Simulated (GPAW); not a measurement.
# O K ELNES/XANES of MgO (P6_3mc) from DFT, part 2 of 4

Aim: the dependence of the O K near-edge features of MgO (P6_3mc) on volume.

GPAW 26.7.0; X-ray absorption from dipole matrix elements to empty bands, plane-wave PAW LDA.

So far. Step 2 (Ground state of the crystal): The mesh shows a gap of 3.35 eV, so the hole is first treated in a charged cell, without the excited electron.

## (4) Spectrum with FCH, O atom 3

The holes are 5.7 Å apart. In GPAW the data set carries the hole's charge, so charge=0 means a charged cell and charge=-1 a neutral one. The excited electron is left out and a uniform background balances the charge. After the field has converged, empty bands are computed with the density fixed and the dipole matrix elements are summed.

The absorber has 3 Mg at 1.97 Å and 1 Mg at 1.99 Å (tetrahedral, site symmetry 3m).

Input file xas.py:

```python
import numpy as np
from ase import Atoms
from ase.parallel import parprint, paropen
from gpaw import GPAW, PW, FermiDirac, Mixer, MixerDif, setup_paths
from gpaw.test import gen
setup_paths.insert(0, '.')
gen('O', name='fch1s', xcname='LDA', corehole=(1, 0, 1), write_xml=True)
from gpaw.mpi import world
world.barrier()

atoms = Atoms('Mg6O6',
    cell=[[4.96168048, 2.86462756, 0],
     [0, -5.72925512, 0],
     [1.65389349, 2.86462756, -4.98288167]],
    scaled_positions=[[0.50071991, 0.83261342, 0.49784026],
     [0.83405325, 0.49928009, 0.49784026],
     [0.16738658, 0.16594675, 0.49784026],
     [0.00071991, 0.66594675, 0.99784026],
     [0.33405325, 0.33261342, 0.99784026],
     [0.66738658, 0.99928009, 0.99784026],
     [0.63414675, 0.69918658, 0.09755974],
     [0.96748009, 0.36585325, 0.09755974],
     [0.30081342, 0.03251991, 0.09755974],
     [0.13414675, 0.53251991, 0.59755974],
     [0.46748009, 0.19918658, 0.59755974],
     [0.80081342, 0.86585325, 0.59755974]],
    pbc=True)
atoms.calc = calc = GPAW(legacy_gpaw=True, mode=PW(500, force_complex_dtype=True), xc='LDA', setups={6: 'fch1s'},
    kpts={'size': (4, 4, 4), 'gamma': True}, occupations=FermiDirac(0.02),
    charge=0, mixer=Mixer(0.1, 5, 50), maxiter=150,
    convergence={'density': 0.0001, 'eigenstates': 1e-6}, txt='scf.txt')
energy = atoms.get_potential_energy() + calc.get_reference_energy()
ef = calc.get_fermi_level()
out = dict(energy=energy, fermi=ef, forces=atoms.get_forces().tolist())
parprint(f'all-electron energy {energy:.4f} eV, Fermi level {ef:.4f} eV')
ev = np.array([[calc.get_eigenvalues(k, s) for k in range(len(calc.get_ibz_k_points()))] for s in range(calc.get_number_of_spins())])
out['homo'], out['lumo'], out['counts'] = ev[ev < ef].max(), ev[ev > ef].min(), sorted(set((ev < ef).sum((0, 2)).tolist()))
out['filled'] = (ev[:, 0] < ef).sum(1).tolist()

from ase.units import Ha
from gpaw.xas import dipole_matrix_elements
nb = int(calc.get_number_of_electrons() / 2) + 87
top, nb = nb, nb + 8 + nb // 12
nscf = calc.fixed_density(kpts={'size': (5, 5, 5), 'gamma': True}, nbands=nb,
    convergence={'bands': top, 'eigenstates': 5e-3}, maxiter=60, txt='nscf.txt')
cell = atoms.cell.array
ops = [cell.T @ U.T @ np.linalg.inv(cell.T) for U in nscf.wfs.kd.symmetry.op_scc]
filled = [48]  # bands filled in the ground state, by spin
E = np.arange(-6, 34, 0.1)
fwhm = np.interp(E, [4, 25], [0.9, 3.5])
Y, X, zero, highest = 0, 0, 1e9, 1e9
for spin in range(nscf.get_number_of_spins()):
    wfs = nscf.wfs
    mine = wfs.bd.get_slice()  # this rank's bands
    A = dipole_matrix_elements(wfs.setups[6])
    eps = np.zeros((wfs.kd.nibzkpts, nb))
    d = np.zeros((3, A.shape[1], wfs.kd.nibzkpts, nb), complex)
    for kpt in wfs.kpt_u:
        if kpt.s == spin and 6 in kpt.P_ani:
            eps[kpt.k, mine] = kpt.eps_n * Ha
            d[:, :, kpt.k, mine] = (kpt.weight * wfs.nspins / 2) ** 0.5 * np.inner(A, kpt.P_ani[6])
    world.sum(eps)
    world.sum(d)
    T = np.einsum('amkn,bmkn->abkn', d, d.conj()).real
    T = sum(np.einsum('ai,ijkn,bj->abkn', R, T, R) for R in ops) / len(ops)
    empty = np.ones_like(eps, bool) & (np.arange(nb) >= filled[spin])
    zero, highest = min(zero, eps[empty].min()), min(highest, eps[:, top - 1].min())
    lines = [(eps, T, empty)] if spin == 0 else lines + [(eps, T, empty)]
for eps, T, empty in lines:
    f = np.einsum('aakn->akn', T).reshape(3, -1)
    x = eps.ravel() - zero
    w = np.interp(x, E, fwhm) / 2.35482
    g = np.exp(-0.5 * ((E[:, None] - x) / w) ** 2) / (w * (2 * np.pi) ** 0.5)
    Y = Y + (f * empty.ravel()) @ g.T
    X = X + (f * ~empty.ravel()) @ g.T
out.update(E=E.round(2).tolist(), xas=Y.tolist(), xes=X.tolist(), zero=zero, valid=highest - zero, nk=len(eps), nb=nb)
for i in range(0, len(E), 10):
    parprint(f'{E[i]:7.2f}', *(f'{v:10.3e}' for v in Y[:, i]))
import json
with paropen('out.json', 'w') as f:
    json.dump(out, f)
```

On the command line:

```sh
$ OMP_NUM_THREADS=1 mpirun -n 4 gpaw python xas.py
```

Numbers of over 12 decimals in the logs are rounded to 6 here.

What it wrote:

```text
Input parameters:
  convergence: {density: 0.0001,
                eigenstates: 1e-06}
  kpts: {gamma: True,
         size: (4, 4, 4)}
  maxiter: 150
  mixer: {backend: pulay,
          beta: 0.1,
          method: separate,
          nmaxold: 5,
          weight: 50}
  mode: {ecut: 500.0,
         force_complex_dtype: True,
         name: pw}
  occupations: {fixmagmom: False,
                name: fermi-dirac,
                width: 0.02}
  setups: {6: fch1s}

Initialize ...

[... PAW data sets ...]

Reference energy: -44180.161785  # eV

Spin-paired calculation

[... convergence settings ...]
Symmetries present (total): 1
  [... symmetry matrices ...]

64 k-points: 4 x 4 x 4 Monkhorst-Pack grid + [1/8,1/8,1/8]
36 k-points in the irreducible part of the Brillouin zone
       k-points in crystal coordinates                weights
   0:     0.00000000    0.00000000    0.00000000          1/64
   1:     0.00000000    0.00000000    0.25000000          2/64
   2:     0.00000000    0.00000000    0.50000000          1/64
   3:     0.00000000    0.25000000   -0.25000000          2/64
   4:     0.00000000    0.25000000    0.00000000          2/64
   5:     0.00000000    0.25000000    0.25000000          2/64
   6:     0.00000000    0.25000000    0.50000000          2/64
   7:     0.00000000    0.50000000    0.00000000          1/64
   8:     0.00000000    0.50000000    0.25000000          2/64
   9:     0.00000000    0.50000000    0.50000000          1/64
          ...
  35:     0.50000000    0.50000000    0.50000000          1/64

Wave functions: Plane wave expansion
  Cutoff energy: 500.000 eV
  Number of coefficients (min, max): 3580, 3624
  Pulay-stress correction: 0.000000 eV/Ang^3 (de/decut=0.000000)
  Using FFTW library
  Wavefunction extrapolation:
    Improved wavefunction reuse through dual PAW basis

Occupation numbers: Fermi-Dirac:
  width: 0.0200  # eV

Eigensolver
   Davidson(niter=2)

Densities:
  Coarse grid: 30*30*32 grid
  Fine grid: 60*60*64 grid
  Total Charge: 1.000000

Density mixing:
  Method: separate
  Backend: pulay
  Linear mixing parameter: 0.1
  old densities: 5
  Width of damping distribution: 1.1
  Damping of long wavelength oscillations: 50

[... Hamiltonian set-up ...]
Number of atoms: 12
Number of atomic orbitals: 72
Number of bands in calculation: 62
Number of valence electrons: 96
Bands to converge: occupied

... initialized

Initializing position-dependent things.

Density initialized from atomic densities
Creating initial wave functions:
  62 bands from LCAO basis set

         O       O

           O
         Mg   O  Mg
        O  Mg   O
              Mg

        Mg      Mg

Atomic positions and initial magnetic moments

Positions:
   0 Mg     3.307787   -1.909752   -2.480679    ( 0.0000,  0.0000,  0.0000)
   1 Mg     4.961680    0.954876   -2.480679    ( 0.0000,  0.0000,  0.0000)
   2 Mg     1.653893    0.954876   -2.480679    ( 0.0000,  0.0000,  0.0000)
   3 Mg     1.653893   -0.954876   -4.972120    ( 0.0000,  0.0000,  0.0000)
   4 Mg     3.307787    1.909752   -4.972120    ( 0.0000,  0.0000,  0.0000)
   5 Mg     4.961680   -0.954876   -4.972120    ( 0.0000,  0.0000,  0.0000)
   6 O      3.307787   -1.909752   -0.486129    ( 0.0000,  0.0000,  0.0000)
   7 O      4.961680    0.954876   -0.486129    ( 0.0000,  0.0000,  0.0000)
   8 O      1.653893    0.954876   -0.486129    ( 0.0000,  0.0000,  0.0000)
   9 O      1.653893   -0.954876   -2.977569    ( 0.0000,  0.0000,  0.0000)
  10 O      3.307787    1.909752   -2.977569    ( 0.0000,  0.0000,  0.0000)
  11 O      4.961680   -0.954876   -2.977569    ( 0.0000,  0.0000,  0.0000)

Unit cell:
           periodic     x           y           z      points  spacing
  1. axis:    yes    4.961680    2.864628    0.000000    30     0.1570
  2. axis:    yes    0.000000   -5.729255    0.000000    30     0.1570
  3. axis:    yes    1.653893    2.864628   -4.982882    32     0.1557

  Lengths:   5.729255   5.729255   5.980850
  Angles:  118.617934  61.382066 120.000000

Effective grid spacing dv^(1/3) = 0.1701

iter:   1  -111.749191
iter:   2  -106.067209   -0.79  -0.98
iter:   3   -99.540184   -0.36  -1.08
iter:   4   -99.010353   -1.04  -1.36
iter:   5   -99.009318   -1.50  -1.57
iter:   6   -98.840899   -1.71  -1.93
iter:   7   -98.815737   -2.91  -2.41
iter:   8   -98.798941c  -3.16  -2.49
iter:   9   -98.805519c  -3.28  -2.69
iter:  10   -98.804085c  -4.64  -2.53
iter:  11   -98.799054c  -4.31  -2.59
iter:  12   -98.796875c  -3.80  -2.78
iter:  13   -98.797053c  -4.34  -3.05
iter:  14   -98.796618c  -4.93  -3.14
iter:  15   -98.796584c  -4.77  -3.43
iter:  16   -98.796530c  -5.95  -3.76
iter:  17   -98.796527c  -6.32c -4.01c

Converged after 17 iterations.

Dipole moment: (2.088188, 2.609828, 7.576341) |e|*Ang

Energy contributions relative to reference atoms: (reference = -44180.161785)

Kinetic:        +42.183718
Potential:      -53.994975
External:        +0.000000
XC:             -86.543830
Entropy (-ST):   -0.000000
Local:           -0.441440
SIC:             +0.000000
--------------------------
Free energy:    -98.796527
Extrapolated:   -98.796527

Showing only first 2 kpts
 Kpt  Band  Eigenvalues  Occupancy
  0    46      2.00170    2.00000
  0    47      2.34607    2.00000
  0    48      5.31266    0.00000
  0    49      9.81947    0.00000

  1    46      1.93563    2.00000
  1    47      2.01216    2.00000
  1    48      6.16073    0.00000
[...]
Fermi level: 2.80987

Gap: 2.967 eV
Transition (v -> c):
  (s=0, k=0, n=47, [0.00, 0.00, 0.00]) -> (s=0, k=0, n=48, [0.00, 0.00, 0.00])
No difference between direct/indirect transitions

Forces in eV/Ang:
  0 Mg   -0.00006   -0.00002   -1.78399
  1 Mg   -0.00005    0.00003    0.57171
  2 Mg   -0.00007    0.00002   -0.16955
  3 Mg    1.33970    0.76687    0.50960
  4 Mg   -1.33394    0.77665    0.50951
  5 Mg   -0.00555   -1.54368    0.50959
  6 O    -0.00017    0.00008   -0.07613
  7 O    -0.00009    0.00004   -0.00155
  8 O    -0.00010    0.00002   -0.04249
  9 O    -0.01918   -0.34262   -0.01331
 10 O     0.30636    0.15456   -0.01331
 11 O    -0.28695    0.18787   -0.01331
Scalar-relativistic atomic LDA calculation for O (Oxygen, Z=8)
Core hole in 1s state (1s occupation: 1.0)
300 radial gridpoints.
|------------------------------------------------|
|------------------------------------------------|
[... the atom generator's iteration count ...]

Energy contributions:
-------------------------
Kinetic:      +54.046737
XC:            -5.876031
Potential:   -102.458324
-------------------------
Total:        -54.287618

state      eigenvalue         ekin         rmax
-----------------------------------------------
1s^1.0 :   -21.731873    30.611423        0.127
2s^2.0 :    -1.594915     4.066245        0.801
2p^4.0 :    -1.067100     3.825706        0.682
-----------------------------------------------
(units: Bohr and Hartree)

Generating PAW setup
Kinetic energy of the core from tauc = 30.636371
Cutoffs:
rc(s)=1.300
rc(p)=1.130
rc(d)=1.170
rc(vbar)=1.300
rc(comp)=1.260
rc(nct)=1.300

Kinetic energy of the core states: 30.611423
Charge: 1.0
Core electrons: 1.0
Valence electrons: 6.0
Pseudo-core charge: 0.000198
Shape function alpha=6.299
Pseudo-electron charge 5.280306
state    eigenvalue         norm
--------------------------------
2s(2) :    -1.594915     1.065643
*s    :    -0.594915
2p(4) :    -1.067100     0.787205
*p    :    -0.067100
*d    :     0.000000
--------------------------------

Diagonalizing with gridspacing h=0.050

state   all-electron     PAW
-------------------------------
2s:      -1.594915    -1.596334
2p:      -1.067100    -1.073375
*d:                   -0.060686
*f:                   -0.013559
-------------------------------
all-electron energy -44278.9583 eV, Fermi level 2.8099 eV
[...]
31.00  3.335e-05  3.335e-05  4.227e-05
  32.00  3.047e-05  3.048e-05  3.592e-05
  33.00  2.971e-05  2.972e-05  3.164e-05
```

Run time: 1.7 min. Hardware: 4 MPI ranks of AMD EPYC 9B14 (Zen 4), shared host; peak memory 0.56 GiB; 6.8 min of CPU time.

The O K spectrum, O atom 3, full core hole (charged cell) (energy from the lowest empty level; intensity scaled to a mean of 1 over the first 20 eV; polarised curves are means over the symmetry-equivalent atoms):

```csv
E (eV),isotropic,ε ⊥ c,ε ∥ c
-2.0,0.00,0.00,0.00
-1.0,0.00,0.00,0.00
0.0,0.01,0.01,0.01
1.0,0.07,0.07,0.07
2.0,0.27,0.28,0.25
3.0,1.05,1.16,0.82
4.0,2.87,3.03,2.55
5.0,1.18,0.82,1.91
6.0,1.14,1.11,1.19
7.0,1.84,2.01,1.50
8.0,1.16,1.17,1.15
9.0,1.34,1.14,1.75
10.0,1.50,1.36,1.77
11.0,0.96,1.06,0.78
12.0,0.61,0.72,0.38
13.0,0.41,0.46,0.31
14.0,0.41,0.41,0.41
15.0,0.58,0.57,0.61
16.0,0.71,0.72,0.69
17.0,0.81,0.86,0.71
18.0,0.98,1.04,0.86
19.0,1.31,1.38,1.18
20.0,1.59,1.68,1.41
21.0,1.58,1.71,1.33
22.0,1.42,1.54,1.17
23.0,1.22,1.27,1.12
24.0,1.04,0.98,1.14
25.0,0.91,0.79,1.14
26.0,0.87,0.77,1.08
27.0,0.92,0.86,1.03
28.0,0.94,0.91,1.01
29.0,0.86,0.82,0.94
30.0,0.70,0.65,0.81
31.0,0.57,0.53,0.67
```

Main maxima below 24 eV (height): 4.1 eV (2.90), 6.9 eV (1.85), 9.6 eV (1.59) and 20.5 eV (1.62). A K edge sees empty p states on the absorber.

The hole costs E(hole) − E(ground) = 529.01 eV, and the lowest empty level of the hole cell on the spectrum's mesh lies at 5.31 eV, which puts the zero at 534.32 eV. One term is added: -8.83 eV, since the hole is spin-paired here and a spin-polarised one costs that much less in the free atom (computed apart). The photon energy is then 525.49 eV. The functional and the charged cell's background leave an error in such absolute values: in the free atom LDA prices this hole 4.1 eV below PBE (computed apart), and PBE is itself good to a few eV.

## (5) Supercell without a hole, the energy reference

The cell changes for the next run, so it gets a reference energy of its own.

The cell differs from the one that the last finished run ended in (a 5.729 → 5.612 Å, b 5.729 → 5.612 Å, c 5.981 → 5.859 Å).

Input file scf.py:

```python
import numpy as np
from ase import Atoms
from ase.parallel import parprint, paropen
from gpaw import GPAW, PW, FermiDirac, Mixer, MixerDif, setup_paths
from gpaw.test import gen
setup_paths.insert(0, '.')
gen('O', name='nch1s', xcname='LDA', corehole=(1, 0, 0), write_xml=True)
from gpaw.mpi import world
world.barrier()

atoms = Atoms('Mg6O6',
    cell=[[4.86039327, 2.80614937, 0],
     [0, -5.61229873, 0],
     [1.62013109, 2.80614937, -4.88116167]],
    scaled_positions=[[0.50071991, 0.83261342, 0.49784026],
     [0.83405325, 0.49928009, 0.49784026],
     [0.16738658, 0.16594675, 0.49784026],
     [0.00071991, 0.66594675, 0.99784026],
     [0.33405325, 0.33261342, 0.99784026],
     [0.66738658, 0.99928009, 0.99784026],
     [0.63414675, 0.69918658, 0.09755974],
     [0.96748009, 0.36585325, 0.09755974],
     [0.30081342, 0.03251991, 0.09755974],
     [0.13414675, 0.53251991, 0.59755974],
     [0.46748009, 0.19918658, 0.59755974],
     [0.80081342, 0.86585325, 0.59755974]],
    pbc=True)
atoms.calc = calc = GPAW(legacy_gpaw=True, mode=PW(500, force_complex_dtype=True), xc='LDA', setups={6: 'nch1s'},
    kpts={'size': (4, 4, 4), 'gamma': True}, occupations=FermiDirac(0.02),
    charge=0, mixer=Mixer(0.1, 5, 50), maxiter=150,
    convergence={'density': 0.0001, 'eigenstates': 1e-6}, txt='scf.txt')
energy = atoms.get_potential_energy() + calc.get_reference_energy()
ef = calc.get_fermi_level()
out = dict(energy=energy, fermi=ef, forces=atoms.get_forces().tolist())
parprint(f'all-electron energy {energy:.4f} eV, Fermi level {ef:.4f} eV')
ev = np.array([[calc.get_eigenvalues(k, s) for k in range(len(calc.get_ibz_k_points()))] for s in range(calc.get_number_of_spins())])
out['homo'], out['lumo'], out['counts'] = ev[ev < ef].max(), ev[ev > ef].min(), sorted(set((ev < ef).sum((0, 2)).tolist()))
out['filled'] = (ev[:, 0] < ef).sum(1).tolist()
import json
with paropen('out.json', 'w') as f:
    json.dump(out, f)
```

On the command line:

```sh
$ OMP_NUM_THREADS=1 mpirun -n 4 gpaw python scf.py
```

What it wrote:

```text
Input parameters:
  convergence: {density: 0.0001,
                eigenstates: 1e-06}
  kpts: {gamma: True,
         size: (4, 4, 4)}
  maxiter: 150
  mixer: {backend: pulay,
          beta: 0.1,
          method: separate,
          nmaxold: 5,
          weight: 50}
  mode: {ecut: 500.0,
         force_complex_dtype: True,
         name: pw}
  occupations: {fixmagmom: False,
                name: fermi-dirac,
[...]
--------------------------------
2s(2) :    -0.872866     1.079797
*s    :     0.127134
2p(4) :    -0.337925     0.876472
*p    :     0.662075
*d    :     0.000000
--------------------------------

Diagonalizing with gridspacing h=0.050

state   all-electron     PAW
-------------------------------
2s:      -0.872866    -0.873954
2p:      -0.337925    -0.341740
*d:                    0.050276
*f:                    0.077289
-------------------------------
all-electron energy -44807.9528 eV, Fermi level 3.3458 eV
[key lines of the parts left out:]
Converged after 11 iterations.
Dipole moment: (1.537142, 2.662376, 7.540081) |e|*Ang
Free energy:    -77.124320
Fermi level: 3.34576
```

Run time: 27 s. Hardware: 4 MPI ranks; peak memory 0.3 GiB.

Reference energy: -44807.953 eV with the cores included.

## (6) Spectrum with FCH, O atom 3

Shorter bonds are expected to push antibonding states and scattering resonances up, and longer ones down; the cell is scaled to test that.

Changed against the first core-hole run: volume scale from 1 to 0.94.

Edit xas.py of step 4 so:

```diff
@@ -11,5 +11,5 @@
 atoms = Atoms('Mg6O6',
-    cell=[[4.96168048, 2.86462756, 0],
-     [0, -5.72925512, 0],
-     [1.65389349, 2.86462756, -4.98288167]],
+    cell=[[4.86039327, 2.80614937, 0],
+     [0, -5.61229873, 0],
+     [1.62013109, 2.80614937, -4.88116167]],
     scaled_positions=[[0.50071991, 0.83261342, 0.49784026],
@@ -41,3 +41,3 @@
 from gpaw.xas import dipole_matrix_elements
-nb = int(calc.get_number_of_electrons() / 2) + 87
+nb = int(calc.get_number_of_electrons() / 2) + 82
 top, nb = nb, nb + 8 + nb // 12
```

On the command line:

```sh
$ OMP_NUM_THREADS=1 mpirun -n 4 gpaw python xas.py
```

What it wrote:

```text
Input parameters:
  convergence: {density: 0.0001,
                eigenstates: 1e-06}
  kpts: {gamma: True,
         size: (4, 4, 4)}
  maxiter: 150
  mixer: {backend: pulay,
          beta: 0.1,
          method: separate,
          nmaxold: 5,
          weight: 50}
  mode: {ecut: 500.0,
         force_complex_dtype: True,
         name: pw}
  occupations: {fixmagmom: False,
                name: fermi-dirac,
[...]
*p    :    -0.067100
*d    :     0.000000
--------------------------------

Diagonalizing with gridspacing h=0.050

state   all-electron     PAW
-------------------------------
2s:      -1.594915    -1.596334
2p:      -1.067100    -1.073375
*d:                   -0.060686
*f:                   -0.013559
-------------------------------
all-electron energy -44279.4062 eV, Fermi level 3.2742 eV
[...]
32.00  3.351e-05  3.352e-05  4.390e-05
  33.00  3.082e-05  3.083e-05  3.728e-05
[key lines of the parts left out:]
Converged after 19 iterations.
Dipole moment: (1.805110, 2.140976, 7.789418) |e|*Ang
Free energy:    -99.244440
Fermi level: 3.27418
```

The job ended after 1.7 min (4 MPI ranks; peak memory 0.53 GiB).

```csv
E (eV),first run,this run
-2.0,0.00,0.00
-1.0,0.00,0.00
0.0,0.01,0.01
1.0,0.07,0.07
2.0,0.27,0.28
3.0,1.05,1.15
4.0,2.87,3.10
5.0,1.18,1.08
6.0,1.14,0.98
7.0,1.84,1.88
8.0,1.16,1.24
9.0,1.34,1.16
10.0,1.50,1.69
11.0,0.96,1.22
12.0,0.61,0.70
13.0,0.41,0.46
14.0,0.41,0.38
15.0,0.58,0.51
16.0,0.71,0.66
17.0,0.81,0.76
18.0,0.98,0.87
19.0,1.31,1.12
20.0,1.59,1.48
21.0,1.58,1.66
22.0,1.42,1.58
23.0,1.22,1.41
24.0,1.04,1.22
25.0,0.91,1.04
26.0,0.87,0.92
27.0,0.92,0.91
28.0,0.94,0.96
29.0,0.86,0.98
30.0,0.70,0.89
31.0,0.57,0.73
```

Against the first run the r.m.s. difference is 10 %. The highest intensity below 16 eV goes from 4.1 eV (2.90) to 4.0 eV (3.10).

The photon energy of the zero moves by +0.31 eV.

## (7) Supercell without a hole, the energy reference

The cell changes for the next run, so it gets a reference energy of its own.

The cell differs from the one that the last finished run ended in (a 5.612 → 5.671 Å, b 5.612 → 5.671 Å, c 5.859 → 5.920 Å).

Edit scf.py of step 5 so:

```diff
@@ -11,5 +11,5 @@
 atoms = Atoms('Mg6O6',
-    cell=[[4.86039327, 2.80614937, 0],
-     [0, -5.61229873, 0],
-     [1.62013109, 2.80614937, -4.88116167]],
+    cell=[[4.91155907, 2.83568995, 0],
+     [0, -5.6713799, 0],
+     [1.63718636, 2.83568995, -4.93254609]],
     scaled_positions=[[0.50071991, 0.83261342, 0.49784026],
```

On the command line:

```sh
$ OMP_NUM_THREADS=1 mpirun -n 4 gpaw python scf.py
```

What it wrote:

```text
Input parameters:
  convergence: {density: 0.0001,
                eigenstates: 1e-06}
  kpts: {gamma: True,
         size: (4, 4, 4)}
  maxiter: 150
  mixer: {backend: pulay,
          beta: 0.1,
          method: separate,
          nmaxold: 5,
          weight: 50}
  mode: {ecut: 500.0,
         force_complex_dtype: True,
         name: pw}
  occupations: {fixmagmom: False,
                name: fermi-dirac,
[...]
--------------------------------
2s(2) :    -0.872866     1.079797
*s    :     0.127134
2p(4) :    -0.337925     0.876472
*p    :     0.662075
*d    :     0.000000
--------------------------------

Diagonalizing with gridspacing h=0.050

state   all-electron     PAW
-------------------------------
2s:      -0.872866    -0.873954
2p:      -0.337925    -0.341740
*d:                    0.050276
*f:                    0.077289
-------------------------------
all-electron energy -44808.0259 eV, Fermi level 3.0978 eV
[key lines of the parts left out:]
Converged after 11 iterations.
Dipole moment: (1.676750, 2.904256, 7.435353) |e|*Ang
Free energy:    -77.197426
Fermi level: 3.09781
```

It took 27 s on 4 MPI ranks; peak memory 0.3 GiB; 1.8 min of CPU time.

Reference energy: -44808.026 eV with the cores included.

[end of part 2 of 4]

[Banner, clock and machine lines of the logs are left out without a mark of their own.]

[Logs are printed without paths, hosts, clocks, repeated set-up lines and the standing remarks that a program may print on its own settings, such as how far it seeks lower states.]

[Hosts, paths, dates, database ids (printed as entryN), source tags and the programs' standing remarks are cut or masked in the printed files.]

[Lists of maxima count a maximum above −3 eV only where it reaches 4 % of the highest in the window and stands out from its surroundings by 2 % of it (1.5 % where it reaches 55 %); shoulders and weaker maxima are passed over, and of the rest the first, up to two pre-edge ones and the few strongest are named.]
